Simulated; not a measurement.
# O_i (6-fold void) in Ga2O3 (R-3c): charge-transition levels and formation energies

Wanted: the transition levels of a self-interstitial in Ga2O3 (R-3c), from a cell of 80 host atoms with 1 O put in.

Method: place-levels on PBEsol runs: charge-transition levels and formation energies with image-charge correction and potential alignment at the atomic sites; PAW set soft_1.

## (1) Set-up

The cell holds 81 atoms: 32 Ga and 49 O. Its edges and angles: a = 10.665 Å, b = 10.665 Å, c = 10.665 Å, α = 55.9°, β = 55.9°, γ = 55.9°. It derives from Ga2O3 (space group R-3c). Nearest the centre at fractional (0.011, 0.009, 0.480): O81 at 0.00 Å, Ga61 at 1.95 Å, Ga13 at 1.95 Å, O49 at 1.95 Å, O6 at 1.95 Å, O55 at 2.08 Å, O28 at 2.08 Å, O80 at 2.21 Å.

The host's dielectric constants go in as inputs: (4.48, 4.48, 4.34) for the electrons alone, (13.08, 13.08, 18.82) with the ions, from a response run on this crystal (DFPT, PBEsol) at that run's own cell.

The cell's shortest repeat is 10.0 Å.

## (2) Charge states

A transition level is the Fermi level at which two charge states cost the same, so each charge needs its own total energy, at its own relaxed structure.

Each atom starts 0.05 Å or so off its site in a random direction. Forces are taken at one point at (¼, ¼, ¼). The cell holds 2 electrons more than the neutral one, with a uniform background that keeps it neutral on the whole.

The sampling was tested on the host first: at the k-points planned (1x1x1 shifted 0.25 0.25 0.25) its energy lies 0.008 eV an atom from the dense-mesh value, under the bound of 0.02 eV set for this test; that bounds the host's error, not the defect's.

One state's input; the others differ in charge, spin, start and seed, and in occupations where the table says so.

Contents of qm2.relax_smeared/input.yaml:

```yaml
crystal:
  lattice:
    - [5.00103267, 2.88734759, 8.96582704]
    - [-5.00103267, 2.88734759, 8.96582704]
    - [0.0, -5.77469509, 8.96582708]
  atoms:
    - { symbol: Ga, position: [0.42786234, 0.42786234, 0.42786234] }
    - { symbol: Ga, position: [0.32213766, 0.32213766, 0.32213766] }
[... 1 atom line left out ...]
    - { symbol: Ga, position: [0.17786234, 0.17786234, 0.17786234] }
[... 1 atom line left out ...]
    - { symbol: O, position: [0.2236078, 0.0263922, 0.375] }
    - { symbol: O, position: [0.0263922, 0.375, 0.2236078] }
[... 5 atom lines left out ...]
    - { symbol: Ga, position: [0.07213766, 0.07213766, 0.57213766] }
[... 8 atom lines left out ...]
    - { symbol: Ga, position: [0.32213766, 0.82213766, 0.32213766] }
[... 5 atom lines left out ...]
    - { symbol: O, position: [0.125, 0.7763922, 0.4736078] }
[... 1 atom line left out ...]
    - { symbol: O, position: [0.2763922, 0.9736078, 0.125] }
[... 3 atom lines left out ...]
    - { symbol: Ga, position: [0.17786234, 0.67786234, 0.67786234] }
    - { symbol: O, position: [0.375, 0.7236078, 0.5263922] }
[... 1 atom line left out ...]
    - { symbol: O, position: [0.0263922, 0.875, 0.7236078] }
[... 4 atom lines left out ...]
    - { symbol: Ga, position: [0.82213766, 0.32213766, 0.32213766] }
[... 5 atom lines left out ...]
    - { symbol: O, position: [0.625, 0.2763922, 0.4736078] }
    - { symbol: O, position: [0.9736078, 0.125, 0.2763922] }
[... 4 atom lines left out ...]
    - { symbol: Ga, position: [0.67786234, 0.17786234, 0.67786234] }
    - { symbol: O, position: [0.875, 0.2236078, 0.5263922] }
[... 5 atom lines left out ...]
    - { symbol: Ga, position: [0.92786234, 0.92786234, 0.42786234] }
[... 10 atom lines left out ...]
    - { symbol: Ga, position: [0.82213766, 0.82213766, 0.82213766] }
[... 6 atom lines left out ...]
    - { symbol: O, position: [0.9736078, 0.625, 0.7763922] }
    - { symbol: O, position: [0.7763922, 0.9736078, 0.625] }
    - { symbol: O, position: [0.011448, 0.008816, 0.479736] }
  host:
    repeats: [2, 2, 2]
    atoms:
      - { symbol: Ga, position: [0.85572467, 0.85572467, 0.85572467] }
      - { symbol: Ga, position: [0.64427533, 0.64427533, 0.64427533] }
      # ... 8 more atoms of the perfect host
total_charge: -2
basis:
  ecutwfc: 420
  xc_grid: 2
hamiltonian:
  xc: pbesol
  pseudopotentials: { kind: paw, paw: { folder: soft_1 }, xc_functional: pbe }
kpoints:
  mp_grid: { grid: [1, 1, 1], shift: [0.25, 0.25, 0.25] }
scf:
  occupations: { method: fermi_dirac, width: 0.01 }
  max_iter: 60
output:
  forces: true
  charged_corrections:
    epsilon: [4.48, 4.48, 4.34]
    static_epsilon: [13.08, 13.08, 18.82]
    defect_position: [0.011448, 0.008816, 0.479736]
relax:
  f_tol: 0.02
  max_steps: 80
  random_displacement: { amplitude: 0.05, seed: 8926 }
checkpoint:
  write: "../qm2.relax_smeared.run"
  compress: false
  write_wavefunctions: true
  write_every: 100000
```

Started as:

```sh
> dft run input.yaml --threads 4 --pin off --max-ram 15073MiB --backend cpu --events-out ev --progress --plain --runs-dir out
```

Defect states can disperse in a cell of this size, so the energy is taken again at a 2×2×2 shifted mesh, on the relaxed structure.

The run of this state that the levels use, under PBEsol:

Contents of qm2.point/input.yaml:

```yaml
crystal:
  checkpoint: "../qm2.relax_smeared.run"
  host: checkpoint
total_charge: -2
basis:
  ecutwfc: 420
  xc_grid: 2
hamiltonian:
  xc: pbesol
  pseudopotentials: { kind: paw, paw: { folder: soft_1 }, xc_functional: pbe }
kpoints:
  mp_grid: { grid: [2, 2, 2], shift: [0.5, 0.5, 0.5] }
scf:
  occupations: { method: fermi_dirac, width: 0.01 }
  max_iter: 60
output:
  forces: true
  eigenvalues: true
  charged_corrections:
    epsilon: [4.48, 4.48, 4.34]
    static_epsilon: [13.08, 13.08, 18.82]
    defect_position: [0.011448, 0.008816, 0.479736]
  eigenstates: { localisation: true }
  populations: true
checkpoint:
  read: "../qm2.relax_smeared.run"
  write: "../qm2.point.run"
  compress: false
  write_wavefunctions: false
  write_every: 100000
```

Relaxations under PBEsol at one point at (¼, ¼, ¼); times on 4 threads of Arm Neoverse V2, shared host:

```csv
charge,moment (μB),occupations,outcome,steps,largest displacement against the far atoms (Å),time
−2,0,fixed,not converged,-,-,80 s
−2,0,fermi-dirac,converged,13,1.18,5.3 min
−2,2,fixed,converged,17,1.06,13 min
−1,1,fixed,converged,21,1.05,16 min
0,0,fixed,not converged,2,-,3.1 min
0,0,fermi-dirac,converged,19,1.51,7.2 min
0,2,fixed,converged,6,0.18,4.4 min
+1,1,fixed,converged,21,1.09,19 min
```

Single points under PBEsol at a 2×2×2 shifted mesh; times on 4 threads of Arm Neoverse V2, shared host:

```csv
charge,moment (μB),occupations,outcome,time
−2,0,fermi-dirac,converged,2.4 min
−2,2,fermi-dirac,converged,5.2 min
−1,1,fermi-dirac,converged,5.2 min
0,0,fermi-dirac,converged,2.4 min
0,2,fermi-dirac,converged,5.7 min
+1,1,fermi-dirac,converged,5.1 min
```

Distances (Å) from O81 to the nearest atoms after relaxation with PBEsol:

```csv
charge,moment (μB),1.,2.,3.,4.,5.,6.
−2,0,Ga 1.95,Ga 1.97,Ga 1.98,Ga 2.07,O 2.26,O 2.29
−2,2,Ga 1.94,Ga 1.96,O 1.98,Ga 2.08,O 2.25,O 2.41
−1,1,Ga 1.94,Ga 1.96,O 1.98,Ga 2.08,O 2.25,O 2.41
0,0,O 1.46,Ga 1.92,Ga 2.04,O 2.35,Ga 2.41,O 2.53
0,2,Ga 1.95,Ga 1.97,O 2.23,O 2.23,O 2.23,O 2.24
+1,1,O 1.35,Ga 1.86,O 2.37,O 2.39,O 2.46,O 2.47
```

## (3) Levels against the band edges, PBEsol

A charged cell interacts with its images and the background, and its potential has another zero than the host's. place-levels removes the first by a point-charge model, screened by the static dielectric constant since the ions have relaxed around the charge, and the second by comparing potentials at atoms far from the defect.

The host is a run of the defect-free crystal in the same cutoffs, grids and k-points, so that basis and sampling errors cancel in part in the differences. The host is run in a cell of 10 atoms on a matching mesh. Its band edges are searched through the zone by a band path, so the gap is smaller than, or equal to, that on the mesh. Chemical potentials are energies per atom of O (O2 molecule), run with the same functional and cutoff.

Contents of levels.point.yaml:

```yaml
host:
  run: host.point.run
states: [qm2.point.run, qm2_M2.point.run, qm1_M1.point.run, q0.point.run, q0_M2.point.run, qp1_M1.point.run]
geometry_from:
  qm2.point.run: qm2.relax_smeared.run
  qm2_M2.point.run: qm2_M2.relax.run
  qm1_M1.point.run: qm1_M1.relax.run
  q0.point.run: q0.relax_smeared.run
  q0_M2.point.run: q0_M2.relax.run
  qp1_M1.point.run: qp1_M1.relax.run
  host.point.run: host.relax.run
chemical_potentials:
  O:
    energy: -558.291301
    dataset: <sha256 of the dataset>
epsilon: [4.48, 4.48, 4.34]
static_epsilon: [13.08, 13.08, 18.82]
vertical:
  - { from: qm2.point.run, to: qm2.point_neutral.run }
  - { from: qm2_M2.point.run, to: qm2_M2.point_neutral.run }
  - { from: qm1_M1.point.run, to: qm1_M1.point_neutral.run }
  - { from: qp1_M1.point.run, to: qp1_M1.point_neutral.run }
```

Started as:

```sh
> dft place-levels levels.point.yaml -- --threads 4 --pin off --max-ram 15073MiB
```

Numbers of over 12 decimals in the logs are rounded to 6 here.

Output:

```text
[... repeated set-up lines and file paths are left out, and long positions are rounded to six places ...]
(+1/0) 0.529 eV above the valence edge, 2.170 eV under the conduction edge
(0/-1) 2.889 eV above the valence edge, in the conduction band; not on the lower envelope
(-1/-2) 1.895 eV above the valence edge, 0.803 eV under the conduction edge; not on the lower envelope
(0/-2) 2.392 eV above the valence edge, 0.306 eV under the conduction edge: charges between them are lowest nowhere
formation energy of charge +1: +2.288 eV with the Fermi level at the valence edge
formation energy of charge 0: +2.817 eV with the Fermi level at the valence edge
formation energy of charge -1: +5.706 eV with the Fermi level at the valence edge
formation energy of charge -2: +7.601 eV with the Fermi level at the valence edge
vertical -2 to 0: no energy, since no alignment is typed
  the change from vertical[0].from (qm2.point.run) to vertical[0].to (qm2.point_neutral.run): by its potential at epsilon [4.48, 4.48, 4.34] it stands at 0.869 0.124 0.384, with an rms radius of about 3.3 Å (2.0 1.7 2.0 Å across the planes of the cell's [...]
vertical -2 to 0: no energy, since no alignment is typed
  the change from vertical[1].from (qm2_M2.point.run) to vertical[1].to (qm2_M2.point_neutral.run): by its spins about the atoms it stands at 0.198 0.049 0.377, with an rms radius of about 3.1 Å (1.9 1.9 1.7 Å across the planes of the cell's vectors); [...]
vertical -1 to 0: no energy, since no alignment is typed
  the change from vertical[2].from (qm1_M1.point.run) to vertical[2].to (qm1_M1.point_neutral.run): by its potential at epsilon [4.48, 4.48, 4.34] it stands at 0.943 0.124 0.310, with an rms radius of about 2.2 Å (1.4 1.0 1.4 Å across the planes of the cell's [...]
vertical +1 to 0: no energy, since no alignment is typed
  the change from vertical[3].from (qp1_M1.point.run) to vertical[3].to (qp1_M1.point_neutral.run): by its potential at epsilon [4.48, 4.48, 4.34] it stands at 0.925 0.141 0.539, with an rms radius of about 1.7 Å (0.7 1.2 1.0 Å across the planes of the cell's [...]
  edges by pbesol, gap 2.698 eV; the host is sampled to repeats of 20.00 Å
  the defect's cells are sampled to repeats of 20.00 Å, like sampling
  charge +1: -147299.2916 eV with its correction of +0.252 eV, at epsilon [13.08, 13.08, 18.82], aligned at sites: +0.0991 eV, mean over 28 atomic sites at or beyond 5.00 Å from the defect at [0.0114, 0.0088, 0.4797], with +0.000000 for the charge's moments [...]
  charge 0: +0.000 eV for its dipole among its images, +0.051 omitted
  charge -1: -147277.9710 eV with its correction of -0.000 eV, at epsilon [13.08, 13.08, 18.82], aligned at sites: +0.1533 eV, mean over 28 atomic sites at or beyond 5.00 Å from the defect at [0.0114, 0.0088, 0.4797], with +0.004293 for the charge's moments [...]
  charge -2: -147267.1242 eV with its correction of +0.177 eV, at epsilon [13.08, 13.08, 18.82], aligned at sites: +0.2177 eV, mean over 28 atomic sites at or beyond 5.00 Å from the defect at [0.0114, 0.0088, 0.4797], with +0.007291 for the charge's moments [...]
  charge 0: states[4] (q0_M2.point.run) stands 1.762 eV higher, with a moment of 2.00 μB against 0.00
  charge -2: states[1] (qm2_M2.point.run) stands 2.407 eV higher, with a moment of 2.00 μB against 0.00
  of states[5] (qp1_M1.point.run): its displacements don't fall off away from the defect: farther atoms stand 0.034 Å off the host's places. [...]
  of states[3] (q0.point.run): the far atoms show a dipole or second moment of the defect's charge, for which the correction takes or leaves out 0.051 eV: further moments aren't read, and the relaxed atoms' own pattern can pass for one, so compare a larger [...]
  of states[2] (qm1_M1.point.run): its alignment with the host at atomic sites is doubtful: the mean over the far sites moves by -0.0618 eV from their farther parts to their nearer, more than 0.05 eV. [...]
  of states[0] (qm2.point.run): it parts from the run at its places by a charge that spreads by about 2 Å along one vector (1.4 Å or more is wide), by its potential at epsilon [4.48, 4.48, 4.34], taken for that of held ions (one typed too small widens it), [...]
  of states[4] (q0_M2.point.run): its displacements don't fall off away from the defect: farther atoms stand 0.01 Å off the host's places. [...]
  of states[1] (qm2_M2.point.run): it parts from the run at its places by a charge that spreads by about 1.9 Å along one vector (1.4 Å or more is wide), by the spins about the atoms, where the cell does not tell a trapped carrier from a band state. [...]
  of vertical[0].from (qm2.point.run): its displacements don't fall off away from the defect: farther atoms stand 0.065 Å off the host's places. [...]
  vertical[0].to (qm2.point_neutral.run): levels filled in part (TS 0.016 eV): its energy is of no whole electron's
  of vertical[0].to (qm2.point_neutral.run): its displacements don't fall off away from the defect: farther atoms stand 0.065 Å off the host's places. [...]
  of vertical[1].from (qm2_M2.point.run): its displacements don't fall off away from the defect: farther atoms stand 0.031 Å off the host's places. [...]
  of vertical[1].to (qm2_M2.point_neutral.run): its displacements don't fall off away from the defect: farther atoms stand 0.031 Å off the host's places. [...]
  of vertical[2].from (qm1_M1.point.run): its displacements don't fall off away from the defect: farther atoms stand 0.03 Å off the host's places. [...]
  of vertical[2].to (qm1_M1.point_neutral.run): its displacements don't fall off away from the defect: farther atoms stand 0.03 Å off the host's places. [...]
  of vertical[3].from (qp1_M1.point.run): its displacements don't fall off away from the defect: farther atoms stand 0.034 Å off the host's places. [...]
  of vertical[3].to (qp1_M1.point_neutral.run): its displacements don't fall off away from the defect: farther atoms stand 0.034 Å off the host's places. [...]
```

Elapsed: 0.63 s, on 4 threads of Arm Neoverse V2, shared host.

Levels between the charges placed, in eV above the valence top:

```csv
,gap (eV),(+1/0),(0/−1),(−1/−2)
PBEsol,2.70,0.53,2.89,1.90
```

Corrections by state:

```csv
charge,moment (μB),image terms and alignment (eV),band filling (eV),ε used,"over the lowest of its charge, as the program ranks them, band filling apart (eV)"
+1,1.0,0.252,-,"principal values (13.08, 13.08, 18.82)",0.000
0,0.0,0.000,-,-,0.000
−1,1.0,0.000,-,"principal values (13.08, 13.08, 18.82)",0.000
−2,0.0,0.177,-,"principal values (13.08, 13.08, 18.82)",0.000
0,2.0,0.000,-,-,1.762
−2,2.0,0.205,-,"principal values (13.08, 13.08, 18.82)",2.407
```

The charged structures listed were also run neutral, and place-levels reads from each pair, by the potential or the spins, how wide the charge is by which they differ; that can be the carrier of either run.

```csv
charge,rms radius (Å),spread where it is widest against the cell (Å),wide from (Å),reading
+1,1.7,1.17,1.43,narrow
−1,2.2,1.41,1.43,narrow
−2,3.3,2.00,1.43,wide
```

The neutral runs of these pairs need not share the spin of the lowest neutral state, and very wide values only mean spread over the cell.

From the program's caveats on the states, each cut to its opening words:

- charge +1 (1 μB): its displacements don't fall off away from the defect: farther atoms stand 0.034 Å off the host's places
- charge 0: the far atoms show a dipole or second moment of the defect's charge, for which the correction takes or leaves out 0.051 eV: further moments aren't read, and [...]
- charge 0: its displacements don't fall off away from the defect: farther atoms stand 0.018 Å off the host's places
- charge −1 (1 μB): its alignment with the host at atomic sites is doubtful: the mean over the far sites moves by -0.0618 eV from their farther parts to their nearer, more than [...]
- charge −1 (1 μB): the far atoms show a dipole or second moment of the defect's charge, for which the correction takes or leaves out 0.09 eV: further moments aren't read, and the [...]
- charge −1 (1 μB): its displacements don't fall off away from the defect: farther atoms stand 0.03 Å off the host's places
- charge −2: it parts from the run at its places by a charge that spreads by about 2 Å along one vector (1.4 Å or more is wide), by its potential at epsilon [4.48, 4.48, [...]
- charge −2: its alignment with the host at atomic sites is doubtful: the mean over the far sites moves by -0.0947 eV from their farther parts to their nearer, more than [...]
- charge −2: the far atoms show a dipole or second moment of the defect's charge, for which the correction takes or leaves out 0.29 eV: further moments aren't read, and the [...]
- charge −2: its displacements don't fall off away from the defect: farther atoms stand 0.065 Å off the host's places
- charge 0 (2 μB): its displacements don't fall off away from the defect: farther atoms stand 0.01 Å off the host's places
- charge −2 (2 μB): it parts from the run at its places by a charge that spreads by about 1.9 Å along one vector (1.4 Å or more is wide), by the spins about the atoms, where the [...]
- charge −2 (2 μB): the far atoms show a dipole or second moment of the defect's charge, for which the correction takes or leaves out 0.088 eV: further moments aren't read, and [...]
- charge −2 (2 μB): its displacements don't fall off away from the defect: farther atoms stand 0.031 Å off the host's places

Chemical potentials of the elements' reference phases, run alike. Formation energy by charge state (elemental references; gap 2.70 eV):

```csv
charge,at valence top (eV),at conduction bottom (eV),correction included (eV)
+1,2.29,4.99,0.25
0,2.82,2.82,0.00
−1,5.71,3.01,0.00
−2,7.60,2.20,0.18
```

| Fermi level (eV) | lowest formation energy (eV) |
| --- | --- |
| 0.00 | 2.29 |
| 0.25 | 2.53 |
| 0.49 | 2.78 |
| 0.74 | 2.82 |
| 0.98 | 2.82 |
| 1.23 | 2.82 |
| 1.47 | 2.82 |
| 1.72 | 2.82 |
| 1.96 | 2.82 |
| 2.21 | 2.82 |
| 2.45 | 2.69 |
| 2.70 | 2.20 |

## (4) Results

- gap of the host: 2.70 eV (PBEsol)
- level (plus 1/0): 0.53 eV above the valence top
- level (0/minus 1): 2.89 eV above the valence top, past the conduction bottom, not a change between lowest states
- level (minus 1/minus 2): 1.90 eV above the valence top, not a change between lowest states
- level (0/minus 2): 2.39 eV above the valence top
- lowest of the charges placed, just above the valence top (0.02 eV): +1
- lowest of the charges placed, just below the conduction bottom (0.02 eV): −2
- lowest formation energy at mid-gap of the charges run, elemental references: 2.82 eV

**Reading.** Of the charges placed (−2, −1, 0 and +1), the lowest changes at 0.53 eV (+1/0) and 2.39 eV (0/−2) above the valence top, in a gap of 2.70 eV. (0/−2) passes over charge −1, which lies 0.50 eV above the two there; a lower structure or spin state of it, if missed, would change that. Charges above +1 and below −2 were not placed, so these runs say nothing of levels that involve them. States placed: +1 at 1 μB; 0 at 0 μB and 2 μB; −1 at 1 μB; −2 at 0 μB and 2 μB. Other spin states or structures, where not listed, weren't placed. At charge −2, −1, 0 and +1 the atom put in ends up to 1.5 Å from its starting place, so the name tells the start alone and the levels can join different sites. The program doubts the alignment of potentials for at least one state, a sign that the cell is small. Limits: PBEsol makes the gap too small and tends to spread out bound carriers; where a gas molecule sets a chemical potential or the host's formation energy, its binding is uncorrected.

[Logs are printed without paths, hosts, clocks, repeated set-up lines and the standing remarks that a program may print on its own settings, such as how far it seeks lower states.]

[Hosts, paths, dates, database ids (printed as entryN), source tags and the programs' standing remarks are cut or masked in the printed files.]

[Where a table of states has a column of steps, it counts the stored structures, which are thinned; the runs took as many ionic steps or more.]

[A defect's name tells the site on which it was built; relaxed atoms can leave that site.]

[For some hosts the program warned that the k-mesh of the response run may be too coarse for force constants and the static dielectric constant; such warnings are not shown here.]
